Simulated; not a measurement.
## Preparing LiBeBO3 (P-1) as a host crystal

Before any defect goes in: LiBeBO3 (P-1) at rest, and how it screens a charge.

Main program and level: unnamed code; plane-wave PAW DFT, PBEsol; relaxation of the host's cell and atoms; PAW set soft_1, in the first sound run; inputs show where later runs differ.

## Step 1: Starting point

The cell holds 12 atoms: 2 Li, 2 Be, 2 B and 6 O. Cell: a = 4.638 Å, b = 4.707 Å, c = 6.007 Å, α = 68.0°, β = 72.6°, γ = 61.2°.

## Step 2: Host cell relaxation

Cell and atoms are relaxed together, until forces and stress fall under their thresholds.

cell/input.yaml

```yaml
crystal:
  lattice:
    - [4.637602, 0.0, 0.0]
    - [2.270963, 4.122615, 0.0]
    - [1.795878, 1.576697, 5.510993]
  atoms:
    - { symbol: Li, position: [0.743578, 0.13277, 0.66196] }
    - { symbol: Li, position: [0.256422, 0.86723, 0.33804] }
    - { symbol: Be, position: [0.355919, 0.726001, 0.845878] }
    - { symbol: Be, position: [0.644081, 0.273999, 0.154122] }
    - { symbol: B, position: [0.070534, 0.400587, 0.772218] }
    - { symbol: B, position: [0.929466, 0.599413, 0.227782] }
    - { symbol: O, position: [0.327776, 0.097712, 0.761344] }
    - { symbol: O, position: [0.672224, 0.902288, 0.238656] }
    - { symbol: O, position: [0.126557, 0.687149, 0.708795] }
    - { symbol: O, position: [0.873443, 0.312851, 0.291205] }
    - { symbol: O, position: [0.743055, 0.421849, 0.845512] }
    - { symbol: O, position: [0.256945, 0.578151, 0.154488] }
basis:
  ecutwfc: 420
  xc_grid: 2
hamiltonian:
  xc: pbesol
  pseudopotentials: { kind: paw, paw: { folder: soft_1 }, xc_functional: pbe }
kpoints:
  mp_grid: { grid: [7, 7, 5] }
scf:
  occupations: { method: fixed }
  max_iter: 100
relax:
  f_tol: 0.005
  max_steps: 60
  cell: {}
output:
  forces: true
  stress: true
checkpoint:
  write: "../cell.run"
  compress: false
  write_wavefunctions: false
  write_every: 100000
```

Started as:

```console
$ dft run input.yaml --threads 4 --pin off --max-ram 7536MiB --backend cpu --events-out ev --progress --plain --runs-dir out
```

Numbers of over 12 decimals in the logs are rounded to 6 here.

The program printed:

```text
[... repeated set-up lines and file paths are left out, and long positions are rounded to six places ...]
Engine: dft, aarch64-unknown-linux-gnu
Pseudopotentials: kind: paw
Pseudopotential: Li, paw, valence charge 3, recommended cutoff 420 eV (normal), soft_1/Li.paw
Pseudopotential: Be, paw, valence charge 2, recommended cutoff 420 eV (normal), soft_1/Be.paw
Pseudopotential: B, paw, valence charge 3, recommended cutoff 420 eV (normal), soft_1/B.paw
Pseudopotential: O, paw, valence charge 6, recommended cutoff 420 eV (normal), soft_1/O.paw
Functional definition: PBEsol
  exchange = pbesol_x
  correlation = pbesol_c
Crystal: 12 atoms, lattice volume = 105.365 Å³
Basis set: ecut = 420 eV, 2043 PW (Γ), exchange–correlation on 64×64×90 points (8 copies of the dense FFT grid, shifted against one another)
Bands: 38, of which v1, the nominal top of the filled ones, is band 26 counted from 1 (25 counted from 0)
Symmetry: 2 space group operations
Space group: P-1 (ITA 2), of the structure as read, at distance tolerance 4.7e-5 Å
k-points: 123 of 245
Non-local potential: Li, projectors of the file, l = 0: 3, l = 1: 2, l = 2: 1
Non-local potential: Be, projectors of the file, l = 0: 2, l = 1: 2, l = 2: 1
Non-local potential: B, projectors of the file, l = 0: 2, l = 1: 2, l = 2: 1
Non-local potential: O, projectors of the file, l = 0: 2, l = 1: 2, l = 2: 1
PAW form: soft (Blöchl's): semilocal exchange-correlation on the pseudo side does not see the compensation charge
PAW frozen core: Be, regenerated for the run's functional, and the local potential with it (the file was generated under x = pbe(κ = 0.804, μ = 0.219515), c = pbe(β = 0.066725))
PAW frozen core: B, regenerated for the run's functional, and the local potential with it (the file was generated under x = pbe(κ = 0.804, μ = 0.219515), c = pbe(β = 0.066725))
PAW frozen core: O, regenerated for the run's functional, and the local potential with it (the file was generated under x = pbe(κ = 0.804, μ = 0.219515), c = pbe(β = 0.066725))
PAW one-centre angular grid: Li, 110 points (default); XC on 64 Gauss nodes
PAW one-centre angular grid: Be, 110 points (default); XC on 64 Gauss nodes
PAW one-centre angular grid: B, 110 points (default); XC on 64 Gauss nodes
PAW one-centre angular grid: O, 110 points (default); XC on 64 Gauss nodes
Initial density: superposition of atomic densities (chi_scale 0.1, normalization cell, long waves kept (reshape's long-wave potential 0.09 eV rms))
Initial wavefunctions: pseudopotential atomic-orbital guess
Functional: x = pbesol(κ = 0.804, μ = 0.123457), c = pbesol(β = 0.046)
SCF iter   1: F=—  HF=-4275.249387 eV  |F-HF|=—  |Δ(HF+E_count)|=         —  Δρ=1.05e-1  dr2=1.11e1  ethr=3.10e-3  ⟨swp⟩=5.0  Hψ=17964  notcnv=0  defer=1214
preconditioner: auto → Resta (q_TF=auto, 2.425 Å⁻¹)  ε∞=3.0  [insulator: Δε(μ)=6.997 eV  Ē_g=17.875 eV  n_scr=26 (ndim 8)  ℏωp=25.1 eV  f_vac=0.000  ε∞_Penn≈3.0]
SCF iter   2: F=—  HF=-4272.584974 eV  |F-HF|=—  |Δ(HF+E_count)|=    2.66e0  Δρ=4.26e-2  dr2=1.24e0  ethr=3.10e-3  ⟨swp⟩=3.0  Hψ=9592  notcnv=0  defer=1193
SCF iter   3: F=—  HF=-4272.386922 eV  |F-HF|=—  |Δ(HF+E_count)|=   1.98e-1  Δρ=1.90e-2  dr2=3.71e-1  ethr=2.39e-3  ⟨swp⟩=2.0  Hψ=4226  notcnv=0  defer=859
automatic band count: iteration 3 solves 35 bands in place of 38: the levels show a gap, and the empty bands left out lie too high to hold charge; the band table lists the bands solved (type scf.n_extra_bands for more)
SCF iter   4: F=—  HF=-4272.331364 eV  |F-HF|=—  |Δ(HF+E_count)|=   5.56e-2  Δρ=3.45e-3  dr2=9.37e-3  ethr=7.14e-4  ⟨swp⟩=3.2  Hψ=7189  notcnv=0  defer=859
SCF iter   5: F=—  HF=-4272.334666 eV  |F-HF|=—  |Δ(HF+E_count)|=   3.30e-3  Δρ=2.02e-3  dr2=2.98e-3  ethr=1.80e-5  ⟨swp⟩=2.4  Hψ=7820  notcnv=0  defer=857
SCF iter   6: F=—  HF=-4272.335249 eV  |F-HF|=—  |Δ(HF+E_count)|=   5.83e-4  Δρ=4.73e-4  dr2=1.96e-4  ethr=5.72e-6  ⟨swp⟩=2.3  Hψ=6495  notcnv=0  defer=738
automatic band count: iteration 6 solves 34 bands in place of 35: the levels show a gap, and the empty bands left out lie too high to hold charge; the band table lists the bands solved (type scf.n_extra_bands for more)
SCF iter   7: F=—  HF=-4272.335370 eV  |F-HF|=—  |Δ(HF+E_count)|=   1.21e-4  Δρ=1.18e-4  dr2=1.22e-5  ethr=3.76e-7  ⟨swp⟩=2.0  Hψ=6386  notcnv=0  defer=738
SCF iter   8: F=—  HF=-4272.335396 eV  |F-HF|=—  |Δ(HF+E_count)|=   2.68e-5  Δρ=6.46e-5  dr2=3.28e-6  ethr=2.35e-8  ⟨swp⟩=2.0  Hψ=6861  notcnv=0  defer=314
SCF iter   9: F=-4272.335396 eV  HF=-4272.335396 eV  |F-HF|=5.87e-8  |Δ(HF+E_count)|=   7.11e-8  Δρ=7.77e-6  dr2=6.55e-8  ethr=1.92e-10  ⟨swp⟩=3.5  Hψ=17111  notcnv=0
SCF 1 converged in 9 iterations: F = -4272.335396 eV  dr2 = 6.55e-8
  greatest PAW one-centre occupation: 1.000 electrons in one spin orbital (limit 2), on the Li atom at site 1 (counted from 0), in its partial waves of l = 0
relax step   1: F+E_penalty+E_count = -4272.33539643 eV  Δ(F+E_penalty+E_count) = +0.000e0 eV  max|allowed force component| = 1.045e-1 eV/Å  Δτ_max = 0.0000 Å  P = -3.203 GPa  Ω = 105.365 Å³  (9 SCF iters, dr2 threshold 1.00e-7 eV, accepted)
[... the SCF cycles and remarks between the steps are left out from here to the last step ...]
relax step   2: F+E_penalty+E_count = -4272.36538447 eV  Δ(F+E_penalty+E_count) = -2.999e-2 eV  max|allowed force component| = 7.511e-2 eV/Å  Δτ_max = 0.0107 Å  P = -1.556 GPa  Ω = 103.632 Å³  energy of the carried Pulay correction = +4.754e-3 eV  (6 SCF iters, dr2 threshold 1.20e-6 eV, accepted)
relax step   3: F+E_penalty+E_count = -4272.38113355 eV  Δ(F+E_penalty+E_count) = -1.575e-2 eV  max|allowed force component| = 7.157e-2 eV/Å  Δτ_max = 0.0153 Å  P = +0.118 GPa  Ω = 101.658 Å³  energy of the carried Pulay correction = +1.027e-2 eV  (6 SCF iters, dr2 threshold 1.20e-6 eV, accepted)
relax step   4: F+E_penalty+E_count = -4272.38167959 eV  Δ(F+E_penalty+E_count) = -5.460e-4 eV  max|allowed force component| = 5.186e-2 eV/Å  Δτ_max = 0.0101 Å  P = +0.160 GPa  Ω = 101.627 Å³  energy of the carried Pulay correction = +1.035e-2 eV  (5 SCF iters, dr2 threshold 3.20e-7 eV, accepted)
relax step   5: F+E_penalty+E_count = -4272.38164506 eV  Δ(F+E_penalty+E_count) = +3.453e-5 eV  max|allowed force component| = 1.316e-1 eV/Å  Δτ_max = 0.0128 Å  P = +0.059 GPa  Ω = 101.603 Å³  energy of the carried Pulay correction = +1.042e-2 eV  (6 SCF iters, dr2 threshold 1.68e-7 eV, rejected (line search))
relax step   6: F+E_penalty+E_count = -4272.38214492 eV  Δ(F+E_penalty+E_count) = -4.653e-4 eV  max|allowed force component| = 1.632e-2 eV/Å  Δτ_max = 0.0057 Å  P = +0.016 GPa  Ω = 101.676 Å³  energy of the carried Pulay correction = +1.022e-2 eV  (8 SCF iters, accepted)
relax step   7: F+E_penalty+E_count = -4272.38225350 eV  Δ(F+E_penalty+E_count) = -1.086e-4 eV  max|allowed force component| = 4.469e-3 eV/Å  Δτ_max = 0.0036 Å  P = -0.009 GPa  Ω = 101.659 Å³  energy of the carried Pulay correction = +1.026e-2 eV  (6 SCF iters, dr2 threshold 1.66e-8 eV, accepted)
relax step   8: F+E_penalty+E_count = -4272.38226938 eV  Δ(F+E_penalty+E_count) = -1.588e-5 eV  max|allowed force component| = 2.399e-3 eV/Å  Δτ_max = 0.0021 Å  P = +0.003 GPa  Ω = 101.661 Å³  energy of the carried Pulay correction = +1.026e-2 eV  (5 SCF iters, dr2 threshold 8.87e-9 eV, accepted)
relax step   9: F+E_penalty+E_count = -4272.37425666 eV  Δ(F+E_penalty+E_count) = +8.013e-3 eV  max|allowed force component| = 2.495e-3 eV/Å  Δτ_max = 0.0000 Å  P = -0.158 GPa  Ω = 101.661 Å³  stress off target by 2.12e-1 GPa  SCF on the basis re-selected at this cell (its energy is not comparable with the rows above)  (6 SCF iters)
relax step  10: F+E_penalty+E_count = -4272.37531515 eV  Δ(F+E_penalty+E_count) = -1.058e-3 eV  max|allowed force component| = 1.019e-2 eV/Å  Δτ_max = 0.0037 Å  P = +0.069 GPa  Ω = 101.334 Å³  energy of the carried Pulay correction = +9.407e-4 eV  (5 SCF iters, dr2 threshold 1.13e-7 eV, accepted)
relax step  11: F+E_penalty+E_count = -4272.37511125 eV  Δ(F+E_penalty+E_count) = +2.039e-4 eV  max|allowed force component| = 4.106e-3 eV/Å  Δτ_max = 0.0014 Å  P = +0.004 GPa  Ω = 101.420 Å³  energy of the carried Pulay correction = +7.005e-4 eV  (5 SCF iters, dr2 threshold 2.31e-8 eV, accepted)
iter 1 solved again at ethr=1.02e-7 eV; its pass at ethr=3.10e-3 eV (dr2=5.29e-5 eV) is discarded
SCF iter   1: F=—  HF=-4272.374423 eV  |F-HF|=—  |Δ(HF+E_count)|=         —  Δρ=2.22e-5  dr2=8.40e-8  ethr=1.02e-7  ⟨swp⟩=3.0  Hψ=29331  notcnv=0  defer=1230
SCF iter   2: F=—  HF=-4272.374435 eV  |F-HF|=—  |Δ(HF+E_count)|=   1.17e-5  Δρ=1.09e-5  dr2=1.84e-8  ethr=1.62e-10  ⟨swp⟩=2.2  Hψ=7268  notcnv=0  defer=1166
SCF iter   3: F=—  HF=-4272.374435 eV  |F-HF|=—  |Δ(HF+E_count)|=   5.55e-8  Δρ=3.98e-6  dr2=3.55e-9  ethr=3.53e-11  ⟨swp⟩=2.5  Hψ=6619  notcnv=0  defer=1166
SCF iter   4: F=—  HF=-4272.374435 eV  |F-HF|=—  |Δ(HF+E_count)|=   8.08e-9  Δρ=4.32e-7  dr2=1.85e-10  ethr=6.83e-12  ⟨swp⟩=2.0  Hψ=6229  notcnv=0  defer=1166
SCF iter   5: F=-4272.374435 eV  HF=-4272.374435 eV  |F-HF|=1.91e-11  |Δ(HF+E_count)|=  6.55e-11  Δρ=1.99e-7  dr2=4.30e-11  ethr=1.00e-12  ⟨swp⟩=4.0  Hψ=13774  notcnv=0
SCF 12 converged in 5 iterations: F = -4272.374435 eV  dr2 = 4.30e-11
relax step  12: F+E_penalty+E_count = -4272.37443473 eV  Δ(F+E_penalty+E_count) = +6.765e-4 eV  max|allowed force component| = 4.104e-3 eV/Å  Δτ_max = 0.0000 Å  P = -0.004 GPa  Ω = 101.420 Å³  stress off target by 1.60e-2 GPa  SCF on the basis re-selected at this cell (its energy is not comparable with the rows above)  (5 SCF iters)
basis re-selected at this cell: Δ(F+E_penalty+E_count) = +6.765e-4 eV, ΔP = -0.007 GPa vs the last step (what re-selecting the basis moved, of the pressure what is left beyond the Pulay correction that the steps carried, after the strain that the cell walked [...]
SCF converged after 5 iterations
Free energy (F): -4272.374435 eV
Harris-Foulkes:  -4272.374435 eV  (|F-HF|=1.91e-11)
Internal energy: -4272.374435 eV  (E = F + TS)
E sigma→0 (E₀):  -4272.374435 eV
Fermi energy:    3.273736 eV
--- Per-component energies (eV) ---
  E_band       = -305.896620
  E_kinetic    = 1197.673442
  E_local      = -2702.347503  (includes V_loc(G=0)·N_el)
  E_nonlocal   = 304.662650
  E_hartree    = 944.495208
  E_xc         = -548.497156
  E_vxc        = -686.913196  (∫ρ·V_xc dr)
  E_paw        = -1255.894313  (= ΣΔE_a)
  E_vpaw       = -307.967769  (= ΣTr[D̂ρ^β])
  E_aug_tail   = 0.005313  (compensation charges beyond the density's cutoff)
  E_ewald      = -2212.732289
  E_core_change = 0.260212  (= ΣΔE_core)
  E_smearing   = -0.000000  (= −TS)
  E_closure    = 0.000000  (closes the sum)
  Σ components = -4272.374435   (vs F -4272.374435, Δ=0.00e0)
--- Forces (eV/Å), atoms counted from 1 ---
  atom   1  Li    -0.00017516    -0.00024289     0.00058256
  atom   2  Li     0.00017516     0.00024289    -0.00058256
  atom   3  Be     0.00004203    -0.00017798     0.00401353
  atom   4  Be    -0.00004203     0.00017798    -0.00401353
  atom   5  B     -0.00226815     0.00107444     0.00200200
  atom   6  B      0.00226815    -0.00107444    -0.00200200
  atom   7  O      0.00067129    -0.00376897    -0.00276431
  atom   8  O     -0.00067129     0.00376897     0.00276431
  atom   9  O      0.00224126     0.00011516    -0.00315959
  atom  10  O     -0.00224126    -0.00011516     0.00315959
  atom  11  O     -0.00238170     0.00356729    -0.00410359
  atom  12  O      0.00238170    -0.00356729     0.00410359
  max |Σ_I F_I| component: 0.00e0 eV/Å
--- Stress (GPa, compression-positive) ---
       -0.008936       0.002088       0.009707
        0.001951      -0.002235      -0.002658
        0.009842      -0.002674      -0.000063
  P = ⅓ Tr σ = -0.0037 GPa (-0.037 kbar)
--- Relaxed structure (10 steps of the walk, 9 accepted, 2 SCFs on fresh bases) ---
  F+E_penalty+E_count = -4272.37443473 eV   max|allowed force component| = 4.104e-3 eV/Å   (the final SCF, on the basis selected at the relaxed cell)
  cell:  # Å, volume = 101.4201 Å³
    - [4.616680, -0.00276014, 0.00357639]
    - [2.258264, 4.092882, -0.026124]
    - [1.791088, 1.527511, 5.356623]
  atoms:
    - { symbol: Li, position: [0.743202, 0.130028, 0.662781] }
    - { symbol: Li, position: [0.256798, 0.869972, 0.337219] }
    - { symbol: Be, position: [0.357086, 0.727308, 0.844051] }
    - { symbol: Be, position: [0.642914, 0.272692, 0.155949] }
    - { symbol: B, position: [0.069710, 0.403123, 0.769493] }
    - { symbol: B, position: [0.930290, 0.596877, 0.230507] }
    - { symbol: O, position: [0.330057, 0.099340, 0.760455] }
    - { symbol: O, position: [0.669943, 0.900660, 0.239545] }
    - { symbol: O, position: [0.123185, 0.690923, 0.707890] }
    - { symbol: O, position: [0.876815, 0.309077, 0.292110] }
    - { symbol: O, position: [0.742163, 0.423217, 0.839614] }
    - { symbol: O, position: [0.257837, 0.576783, 0.160386] }
```

Run time: 68 s. Hardware: 4 threads of Arm Neoverse V1, shared host; peak memory 0.7 GiB.

Relaxation path:

| step | energy less that of the first step (eV) | largest force component (eV/Å) | pressure (GPa) | volume (Å³) |
| --- | --- | --- | --- | --- |
| 1 | 0.0000 | 0.1045 | -3.20 | 105.36 |
| 2 | -0.0300 | 0.0751 | -1.56 | 103.63 |
| 3 | -0.0457 | 0.0716 | 0.12 | 101.66 |
| 4 | -0.0463 | 0.0519 | 0.16 | 101.63 |
| 5 | -0.0462 | 0.1316 | 0.06 | 101.60 |
| 6 | -0.0467 | 0.0163 | 0.02 | 101.68 |
| 7 | -0.0469 | 0.0045 | -0.01 | 101.66 |
| 8 | -0.0469 | 0.0024 | 0.00 | 101.66 |
| 9 | -0.0389 | 0.0025 | -0.16 | 101.66 |
| 10 | -0.0399 | 0.0102 | 0.07 | 101.33 |
| 11 | -0.0397 | 0.0041 | 0.00 | 101.42 |
| 12* | -0.0390 | 0.0041 | 0.00 | 101.42 |

Relaxation steps marked * repeat the geometry before them on a plane-wave basis chosen anew for their cell, so energy and pressure can jump there. The log counts 2 steps on a newly chosen plane-wave basis, not all of them marked here; energy and pressure can jump at such steps. Relaxation step 5 was tried and not accepted.

Forces are held to the 2 operations that the run works with; a distortion that breaks them can't arise in this run.

| cell as run | before | after | change |
| --- | --- | --- | --- |
| a (Å) | 4.638 | 4.617 | -0.5 % |
| b (Å) | 4.707 | 4.675 | -0.7 % |
| c (Å) | 6.007 | 5.851 | -2.6 % |
| α (°) | 68.03 | 68.20 | +0.3 % |
| β (°) | 72.60 | 72.14 | -0.6 % |
| volume (Å³/atom) | 8.78 | 8.45 | -3.7 % |

The atoms that moved most (Å, as changes of fractional coordinates times the final cell):

| atom | dx | dy | dz | length |
| --- | --- | --- | --- | --- |
| O11 | -0.012 | -0.003 | -0.032 | 0.034 |
| O12 | 0.012 | 0.003 | 0.032 | 0.034 |
| O10 | 0.009 | -0.014 | 0.005 | 0.017 |
| O9 | -0.009 | 0.014 | -0.005 | 0.017 |
| B5 | -0.003 | 0.006 | -0.015 | 0.016 |
| B6 | 0.003 | -0.006 | 0.015 | 0.016 |
| O7 | 0.013 | 0.005 | -0.005 | 0.014 |
| O8 | -0.013 | -0.005 | 0.005 | 0.014 |

This step gave:

```
pressure : -0.003745 GPa
```

The relaxation ends with a largest force component of 0.0041 eV/Å and a pressure of 0.00 GPa.

(Continued in part 2 of 4.)

[Logs are printed without paths, hosts, clocks, repeated set-up lines and the standing remarks that a program may print on its own settings, such as how far it seeks lower states.]

[Hosts, paths, dates, database ids (printed as entryN), source tags and the programs' standing remarks are cut or masked in the printed files.]

[Runs of the host that timed out are not shown.]

[For some hosts the program warned that the k-mesh of the response run may be too coarse for force constants and the static dielectric constant; such warnings are not always shown.]
